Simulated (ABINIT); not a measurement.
## Be2C (Fm-3m): G0W0 in ABINIT against the screening cutoff in the self-energy

Wanted: the cheapest screening cutoff in the self-energy that holds the gap of Be2C (Fm-3m).

Method: PBE and many-body steps on it, plane waves, in ABINIT 10.8.3.

The database entry behind the starting cell differs from later determinations by our own check (0.1 to 0.3 % short, probably kX units), so it need not match the best structure at ambient conditions.

### 1. Starting point

The structure is cubic, space group Fm-3m (No. 225). Conventional cell: a = 4.330 Å, b = 4.330 Å, c = 4.330 Å, α = 90.00°, β = 90.00°, γ = 90.00°. Be has 4 C at 1.87 Å nearest. C has 8 Be at 1.87 Å nearest. Farther neighbours are not listed.

The cell and positions come from the Crystallography Open Database and are kept as given unless a step says otherwise.

### 2. Screening, 4×4×4 mesh, 66 bands, screening to 217.7 eV

This step: ABINIT 10.8.3; RPA screening on PBE, plane waves, norm-conserving pseudopotentials.

The RPA dielectric matrix is built and inverted for each q.

File run.abi:

```
acell 3*1.0 Angstrom
rprim 
  -0.000000000000 2.165000000000 2.165000000000
  2.165000000000 0.000000000000 2.165000000000
  2.165000000000 2.165000000000 -0.000000000000
ntypat 2
znucl 4 6
natom 3
typat 1 1 2
xred 
  0.250000000000 0.250000000000 0.250000000000
  0.750000000000 0.750000000000 0.750000000000
  0.000000000000 0.000000000000 0.000000000000
pp_dirpath "pseudos"
pseudos "Be.upf, C.upf"
ecut 38
ngkpt 4 4 4
nshiftk 1
shiftk 0 0 0
kptopt 1
chksymbreak 0
istwfk *1
occopt 1
irdwfk 1
optdriver 3
nband 66
ecuteps 8
inclvkb 2
awtr 1
symchi 1
indata_prefix "in"
outdata_prefix "out"
tmpdata_prefix "tmp"
```

Launch:

```
$ OMP_NUM_THREADS=1 mpirun -n 4 abinit run.abi > log
```

The log of the run:

```text
.Version 10.8.3 of ABINIT. v10.8.2 released Aug 2026.

 Symmetries : space group Fm -3 m (#225); Bravais cF (face-center cubic)
[... echo of the input left out ...]
== DATASET  1 ==================================================================
-   mpi_nproc: 4, omp_nthreads: 1 (-1 if OMP is not activated)

--- !DatasetInfo
iteration_state: {dtset: 1, }
dimensions: {natom: 3, nkpt: 8, mband: 66, nsppol: 1, nspinor: 1, nspden: 1, mpw: 1540, }
cutoff_energies: {ecut:  38.0, pawecutdg:  -1.0, }
electrons: {nelect:   1.20000000E+01, charge:   0.00000000E+00, occopt:   1.00000000E+00, tsmear:   1.00000000E-02, }

 SCREENING: Calculation of the susceptibility and dielectric matrices

 Based on a program developped by R.W. Godby, V. Olevano, G. Onida, and L. Reining.
 Incorporated in ABINIT by V. Olevano, G.-M. Rignanese, and M. Torrent.
.Using double precision arithmetic ; gwpc =  8

[... cell and pseudopotentials left out ...]
--------------------------------------------------------------------------------

 ==== K-mesh for the wavefunctions ====
 Number of points in the irreducible wedge :     8
[... list of points left out ...]
 Together with 48 symmetry operations and time-reversal symmetry
 yields    64 points in the full Brillouin Zone.

 ==== Q-mesh for the screening function ====
 Number of points in the irreducible wedge :     8
[... list of points left out ...]
 Together with 48 symmetry operations and time-reversal symmetry
 yields    64 points in the full Brillouin Zone.

 setmesh: FFT mesh size selected  =    24x   24x   24
          total number of points  =        13824

 vcoul_init : cutoff-mode = AUXILIARY_FUNCTION
 q-points for optical limit:   1
     1)      0.000010    0.000020    0.000030

- screening: taking advantage of time-reversal symmetry
- Maximum band index for partially occupied states nbvw = 6
- Remaining bands to be divided among processors   nbcw = 60
- Number of bands treated by each node ~15

 Number of electrons calculated from density =   12.0000; Expected =   12.0000
 average of density, n =  0.087616
 r_s =    1.3967
 omega_plasma =   28.5526 [eV]

 calculating chi0 at frequencies [eV] :
  1    0.000000E+00    0.000000E+00
  2    0.000000E+00    2.855263E+01

--------------------------------------------------------------------------------
  q-point number  1        q = ( 0.000000, 0.000000, 0.000000) [r.l.u.]
--------------------------------------------------------------------------------
[... chi0 elements left out ...]
 For q-point:  0.000010 0.000020 0.000030
  dielectric constant =   8.2650
  dielectric constant without local fields =   9.0220

  Average fulfillment of the sum rule on Im[epsilon] for q-point    1 :     77.96  [%]
[... wings left out ...]
  q-point number  2        q = ( 0.250000, 0.000000, 0.000000) [r.l.u.]
--------------------------------------------------------------------------------
[... chi0 elements left out ...]
  Average fulfillment of the sum rule on Im[epsilon] for q-point    2 :     87.71  [%]

 [... 6 further q-points ...]
```

It took 5.4 s on 4 MPI ranks of Arm Neoverse V2, shared host; peak memory 0.44 GiB; 21 s of CPU time.

This step gave:

```
ε∞ with local fields, on this mesh, along the program's q direction : 8.265
the same without local fields                                       : 9.022
plasma frequency                                                    : 28.55 eV
plane waves in the screening matrix                                 : 169
```

Local fields lower ε∞ by 8 %. On a Γ-centred mesh this coarse the value itself is usually too large, while a short band sum pulls it down.

### 3. 0.8 Ha

This step: G0W0 on PBE, plane waves, norm-conserving pseudopotentials.

Changes to run.abi since step 2:

```diff
@@ -24,8 +24,17 @@
 irdwfk 1
-optdriver 3
+optdriver 4
 nband 66
-ecuteps 8
-inclvkb 2
-awtr 1
-symchi 1
+gwcalctyp 0
+ecutsigx 38
+symsigma 1
+nkptgw 2
+kptgw 
+  0.0000000000 0.0000000000 0.0000000000
+  0.5000000000 0.5000000000 0.0000000000
+bdgw 
+  4 9
+  5 8
+ecuteps 0.8
+irdscr 1
+ppmodel 1
 indata_prefix "in"
```

The log of the run:

```text
.Version 10.8.3 of ABINIT. v10.8.2 released Aug 2026.

 Symmetries : space group Fm -3 m (#225); Bravais cF (face-center cubic)
[... echo of the input left out ...]
== DATASET  1 ==================================================================
-   mpi_nproc: 4, omp_nthreads: 1 (-1 if OMP is not activated)

--- !DatasetInfo
iteration_state: {dtset: 1, }
dimensions: {natom: 3, nkpt: 8, mband: 66, nsppol: 1, nspinor: 1, nspden: 1, mpw: 1540, }
cutoff_energies: {ecut:  38.0, pawecutdg:  -1.0, }
electrons: {nelect:   1.20000000E+01, charge:   0.00000000E+00, occopt:   1.00000000E+00, tsmear:   1.00000000E-02, }

 SIGMA: Calculation of the GW corrections

 Based on a program developped by R.W. Godby, V. Olevano, G. Onida, and L. Reining.
 Incorporated in ABINIT by V. Olevano, G.-M. Rignanese, and M. Torrent.
.Using double precision arithmetic ; gwpc =  8

[... cell and pseudopotentials left out ...]
--------------------------------------------------------------------------------

 ==== K-mesh for the wavefunctions ====
 Number of points in the irreducible wedge :     8
[... list of points left out ...]
 Together with 48 symmetry operations and time-reversal symmetry
 yields    64 points in the full Brillouin Zone.

 ==== Q-mesh for screening function ====
 Number of points in the irreducible wedge :     8
[... list of points left out ...]
 Together with 48 symmetry operations and time-reversal symmetry
 yields    64 points in the full Brillouin Zone.

 vcoul_init : cutoff-mode = AUXILIARY_FUNCTION
 q-points for optical limit:   1
     1)      0.000010    0.000020    0.000030
 setmesh: FFT mesh size selected  =    36x   36x   36
          total number of points  =        46656

 Number of electrons calculated from density =   12.0000; Expected =   12.0000
 average of density, n =  0.087616
 r_s =    1.3967
 omega_plasma =   28.5526 [eV]

 === KS Band Gaps ===
  >>>> For spin  1
   Minimum direct gap =   4.1717 [eV], located at k-point      :   0.0000  0.0000  0.0000
   Fundamental gap    =   1.1744 [eV], Top of valence bands at :   0.0000  0.0000  0.0000
                                       Bottom of conduction at :   0.5000  0.5000  0.0000
 SIGMA fundamental parameters:
 PLASMON POLE MODEL  1
 number of plane-waves for SigmaX                 1471
 number of plane-waves for SigmaC and W              1
 number of plane-waves for wavefunctions          1471
 number of bands                                    66
 number of independent spin polarizations            1
 number of spinorial components                      1
 number of k-points in IBZ                           8
 number of q-points in IBZ                           8
 number of symmetry operations                      48
 number of k-points in BZ                           64
 number of q-points in BZ                           64
 number of frequencies for dSigma/dE                 9
 frequency step for dSigma/dE [eV]                0.25
 number of omega for Sigma on real axis              0
 max omega for Sigma on real axis  [eV]           0.00
 zcut for avoiding poles [eV]                     0.10

 EPSILON^-1 parameters (SCR file):
 dimension of the eps^-1 matrix on file            169
 dimension of the eps^-1 matrix used                 1
 number of plane-waves for wavefunctions          1471
 number of bands                                    66
 number of q-points in IBZ                           8
 number of frequencies                               2
 number of real frequencies                          1
 number of imag frequencies                          1

 matrix elements of self-energy operator (all in [eV])

 Perturbative Calculation

--- !SelfEnergy_ee
iteration_state: {dtset: 1, }
kpoint     : [   0.000,    0.000,    0.000, ]
spin       : 1
KS_gap     :    4.172
QP_gap     :    5.720
Delta_QP_KS:    1.549
data: !SigmaeeData |
     Band     E0 <VxcDFT>   SigX SigC(E0)      Z dSigC/dE  Sig(E)    E-E0       E
        4   8.015 -15.028 -17.183   2.529   0.866  -0.154 -14.705   0.324   8.339
        5   8.015 -15.028 -17.183   2.529   0.866  -0.154 -14.705   0.324   8.339
        6   8.015 -15.028 -17.183   2.529   0.866  -0.154 -14.705   0.324   8.339
        7  12.187 -11.931  -6.659  -3.110   0.866  -0.155 -10.059   1.872  14.059
        8  12.187 -11.931  -6.659  -3.110   0.866  -0.155 -10.059   1.872  14.059
        9  12.187 -11.931  -6.659  -3.110   0.866  -0.155 -10.059   1.872  14.059

--- !SelfEnergy_ee
iteration_state: {dtset: 1, }
kpoint     : [   0.500,    0.500,    0.000, ]
spin       : 1
KS_gap     :    5.895
QP_gap     :    7.299
Delta_QP_KS:    1.404
data: !SigmaeeData |
     Band     E0 <VxcDFT>   SigX SigC(E0)      Z dSigC/dE  Sig(E)    E-E0       E
        5   3.294 -13.356 -17.222   3.588   0.848  -0.179 -13.592  -0.236   3.058
        6   3.294 -13.356 -17.222   3.588   0.848  -0.179 -13.592  -0.236   3.058
        7   9.189 -11.110  -6.719  -3.046   0.868  -0.152  -9.943   1.167  10.357
        8  13.803 -12.523  -6.887  -3.570   0.861  -0.161 -10.744   1.779  15.582

== END DATASET(S) ==============================================================
================================================================================

 -outvars: echo values of variables after computation  --------
           etotal      0.0000000000E+00
            nband          66
             nkpt           8
          spgroup         225
 [... the other variables as echoed above ...]

 Calculation completed.
```

The job ended after 1.8 s (4 MPI ranks; peak memory 0.12 GiB).

This step gave:

```yaml
g0w0_gap_on_the_points_computed: 2.018 eV
starting_gap_on_the_mesh: 1.174 eV
k_of_the_valence_top: 0, 0, 0
k_of_the_conduction_bottom: 0.5, 0.5, 0
z_at_the_valence_top: 0.866
z_at_the_conduction_bottom: 0.868
least_direct_g0w0_gap_on_the_computed_points: 5.720 eV
```

### 4. 1.6 Ha

Changes to run.abi since step 3:

```diff
@@ -36,3 +36,3 @@
   5 8
-ecuteps 0.8
+ecuteps 1.6
 irdscr 1
```

The log of the run:

```text
.Version 10.8.3 of ABINIT. v10.8.2 released Aug 2026.

 Symmetries : space group Fm -3 m (#225); Bravais cF (face-center cubic)
[... echo of the input left out ...]
== DATASET  1 ==================================================================
-   mpi_nproc: 4, omp_nthreads: 1 (-1 if OMP is not activated)

--- !DatasetInfo
iteration_state: {dtset: 1, }
dimensions: {natom: 3, nkpt: 8, mband: 66, nsppol: 1, nspinor: 1, nspden: 1, mpw: 1540, }
cutoff_energies: {ecut:  38.0, pawecutdg:  -1.0, }
electrons: {nelect:   1.20000000E+01, charge:   0.00000000E+00, occopt:   1.00000000E+00, tsmear:   1.00000000E-02, }

 SIGMA: Calculation of the GW corrections

 Based on a program developped by R.W. Godby, V. Olevano, G. Onida, and L. Reining.
 Incorporated in ABINIT by V. Olevano, G.-M. Rignanese, and M. Torrent.
.Using double precision arithmetic ; gwpc =  8

[... cell and pseudopotentials left out ...]
--------------------------------------------------------------------------------

 ==== K-mesh for the wavefunctions ====
 Number of points in the irreducible wedge :     8
[... list of points left out ...]
 Together with 48 symmetry operations and time-reversal symmetry
 yields    64 points in the full Brillouin Zone.

 ==== Q-mesh for screening function ====
 Number of points in the irreducible wedge :     8
[... list of points left out ...]
 Together with 48 symmetry operations and time-reversal symmetry
 yields    64 points in the full Brillouin Zone.

 vcoul_init : cutoff-mode = AUXILIARY_FUNCTION
 q-points for optical limit:   1
     1)      0.000010    0.000020    0.000030
 setmesh: FFT mesh size selected  =    36x   36x   36
          total number of points  =        46656

 Number of electrons calculated from density =   12.0000; Expected =   12.0000
[...]
number of omega for Sigma on real axis              0
 max omega for Sigma on real axis  [eV]           0.00
 zcut for avoiding poles [eV]                     0.10

 EPSILON^-1 parameters (SCR file):
 dimension of the eps^-1 matrix on file            169
 dimension of the eps^-1 matrix used                15
 number of plane-waves for wavefunctions          1471
 number of bands                                    66
 number of q-points in IBZ                           8
 number of frequencies                               2
 number of real frequencies                          1
 number of imag frequencies                          1

 matrix elements of self-energy operator (all in [eV])

 Perturbative Calculation

--- !SelfEnergy_ee
iteration_state: {dtset: 1, }
kpoint     : [   0.000,    0.000,    0.000, ]
spin       : 1
KS_gap     :    4.172
QP_gap     :    4.961
Delta_QP_KS:    0.789
data: !SigmaeeData |
     Band     E0 <VxcDFT>   SigX SigC(E0)      Z dSigC/dE  Sig(E)    E-E0       E
        4   8.015 -15.028 -17.183   2.257   0.817  -0.223 -14.945   0.083   8.098
        5   8.015 -15.028 -17.183   2.257   0.817  -0.223 -14.945   0.083   8.098
        6   8.015 -15.028 -17.183   2.257   0.817  -0.223 -14.945   0.083   8.098
[...]
--- !SelfEnergy_ee
iteration_state: {dtset: 1, }
kpoint     : [   0.500,    0.500,    0.000, ]
spin       : 1
KS_gap     :    5.895
QP_gap     :    6.679
Delta_QP_KS:    0.783
data: !SigmaeeData |
     Band     E0 <VxcDFT>   SigX SigC(E0)      Z dSigC/dE  Sig(E)    E-E0       E
[...]
7   9.189 -11.110  -6.719  -3.923   0.832  -0.202 -10.721   0.389   9.579
        8  13.803 -12.523  -6.887  -4.619   0.824  -0.214 -11.685   0.838  14.641

== END DATASET(S) ==============================================================
================================================================================

 -outvars: echo values of variables after computation  --------
           etotal      0.0000000000E+00
            nband          66
             nkpt           8
          spgroup         225
 [... the other variables as echoed above ...]

 Calculation completed.
```

Run time: 1.8 s. Hardware: 4 MPI ranks; peak memory 0.12 GiB.

Numbers from this step:

- G0W0 gap on the points computed: 1.481 eV
- starting gap on the mesh: 1.174 eV
- k of the valence top: 0, 0, 0
- k of the conduction bottom: 0.5, 0.5, 0
- Z at the valence top: 0.817
- Z at the conduction bottom: 0.832
- least direct G0W0 gap on the computed points: 4.961 eV

### 5. 2.8 Ha

The self-energy is evaluated for the states that the input lists, and the levels follow from it, in one-shot runs by the linearised quasiparticle equation.

Changes to run.abi since step 4:

```diff
@@ -36,3 +36,3 @@
   5 8
-ecuteps 1.6
+ecuteps 2.8
 irdscr 1
```

The log of the run:

```text
.Version 10.8.3 of ABINIT. v10.8.2 released Aug 2026.

 Symmetries : space group Fm -3 m (#225); Bravais cF (face-center cubic)
[... echo of the input left out ...]
== DATASET  1 ==================================================================
-   mpi_nproc: 4, omp_nthreads: 1 (-1 if OMP is not activated)

--- !DatasetInfo
iteration_state: {dtset: 1, }
dimensions: {natom: 3, nkpt: 8, mband: 66, nsppol: 1, nspinor: 1, nspden: 1, mpw: 1540, }
cutoff_energies: {ecut:  38.0, pawecutdg:  -1.0, }
[...]
Band     E0 <VxcDFT>   SigX SigC(E0)      Z dSigC/dE  Sig(E)    E-E0       E
[...]
7   9.189 -11.110  -6.719  -4.012   0.829  -0.206 -10.796   0.314   9.503
        8  13.803 -12.523  -6.887  -4.767   0.821  -0.218 -11.810   0.714  14.516

== END DATASET(S) ==============================================================
================================================================================

 -outvars: echo values of variables after computation  --------
           etotal      0.0000000000E+00
            nband          66
             nkpt           8
          spgroup         225
 [... the other variables as echoed above ...]

 Calculation completed.
```

Run time: 2 s. Hardware: 4 MPI ranks; peak memory 0.12 GiB.

Numbers from this step:

| Quantity | Value |
| --- | --- |
| G0W0 gap on the points computed | 1.541 eV |
| starting gap on the mesh | 1.174 eV |
| k of the valence top | 0, 0, 0 |
| k of the conduction bottom | 0.5, 0.5, 0 |
| least direct G0W0 gap on the computed points | 4.991 eV |

The gap on the mesh goes from 1.17 eV to 1.54 eV, a correction of +0.37 eV.

[end of part 1 of 2]

[Paths, hosts, dates, memory and timing lines, banners, echoed tables and standing remarks are left out of the program output.]

[Logs are printed without paths, hosts, clocks, repeated set-up lines and the standing remarks that a program may print on its own settings, such as how far it seeks lower states.]

[Runs of the session that timed out or met a known fault of the program may be left out.]

[Hosts, paths, dates, database ids (printed as entryN), source tags and the programs' standing remarks are cut or masked in the printed files.]

[G0W0 gaps are taken among the corrected bands and points alone; a level outside them can change the order at an edge.]

[Where the unnamed code stands beside ABINIT at settings called matched, ABINIT's density can come from a denser mesh and the files from another edition; pairs whose starting gaps differed by over 0.03 eV were left out, so agreement reads better than it is.]
